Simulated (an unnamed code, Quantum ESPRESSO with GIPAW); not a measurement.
# Assigning the 17O lines of K2CO3

The values are calculated: DFT, PBE, plane-wave PAW (pslibrary 1.0.0 recipes), scalar-relativistic, GIPAW shieldings (Quantum ESPRESSO with GIPAW, a patched development version). Shieldings are without the macroscopic shape term, which is common to all sites.

```cif
data_structure
_symmetry_space_group_name_H-M 'P 1'
_symmetry_Int_Tables_number 1
_cell_length_a 5.7143
_cell_length_b 5.7143
_cell_length_c 7.0180
_cell_angle_alpha 93.371
_cell_angle_beta 93.371
_cell_angle_gamma 120.454
_cell_volume 196.15
loop_
_atom_site_label
_atom_site_type_symbol
_atom_site_fract_x
_atom_site_fract_y
_atom_site_fract_z
_atom_site_occupancy
K1 K 0.00000 0.00000 0.50000 1
K2 K 0.00000 0.00000 0.00000 1
K3 K 0.33200 0.66800 0.25000 1
K4 K 0.66800 0.33200 0.75000 1
O5 O 0.57300 0.78300 0.70700 1
O6 O 0.21700 0.42700 0.79300 1
O7 O 0.42700 0.21700 0.29300 1
O8 O 0.78300 0.57300 0.20700 1
O9 O 0.20200 0.79800 0.75000 1
O10 O 0.79800 0.20200 0.25000 1
C11 C 0.33300 0.66700 0.75000 1
C12 C 0.66700 0.33300 0.25000 1
```

The cell is an entry of the Crystallography Open Database; it need not be the form that is stable at ambient conditions.

The O sites:

```
site  atom no.  atoms in cell  site symmetry  surroundings     bonds (Å)
O(1)         5              4              1  bound to CK5  1.25 to 3.31
O(2)         9              2              2  bound to CK4  1.30 to 2.86
```

The lines, in order of position:

```
line  σ_iso (ppm)  relative area  span (ppm)   skew
   A         76.9              2       203.9   0.09
   B         65.5              1       184.2  -0.22
```

Q: Assign the lines to the sites.

By the calculation: A is O(1) (bound to CK5); B is O(2) (bound to CK4). The areas settle A and B, whose multiplicities are unique.

Wall times in the study that this comes from, which may hold more runs than are used here (PBE, K2CO3, 12 atoms, k-mesh 3×3×2, cutoff 55 Ry), all on 4 MPI ranks of Arm Neoverse V2, shared host:

| program | run | wall time |
| --- | --- | --- |
| Quantum ESPRESSO's pw.x | SCF | 75 s |
| Quantum ESPRESSO's gipaw.x | NMR shieldings | 11 min |

Each time is that of one step. Some steps read the files of earlier runs, which need not all be listed here.

[Banner, clock, file and message-heading lines were taken out of the pw.x and gipaw.x logs.]

[Logs are printed without paths, hosts, clocks, repeated set-up lines and the standing remarks that a program may print on its own settings, such as how far it seeks lower states.]

[Hosts, paths, dates, database ids (printed as entryN), source tags and the programs' standing remarks are cut or masked in the printed files.]

[This study's Quantum ESPRESSO runs used a patched development version (8.0dev).]
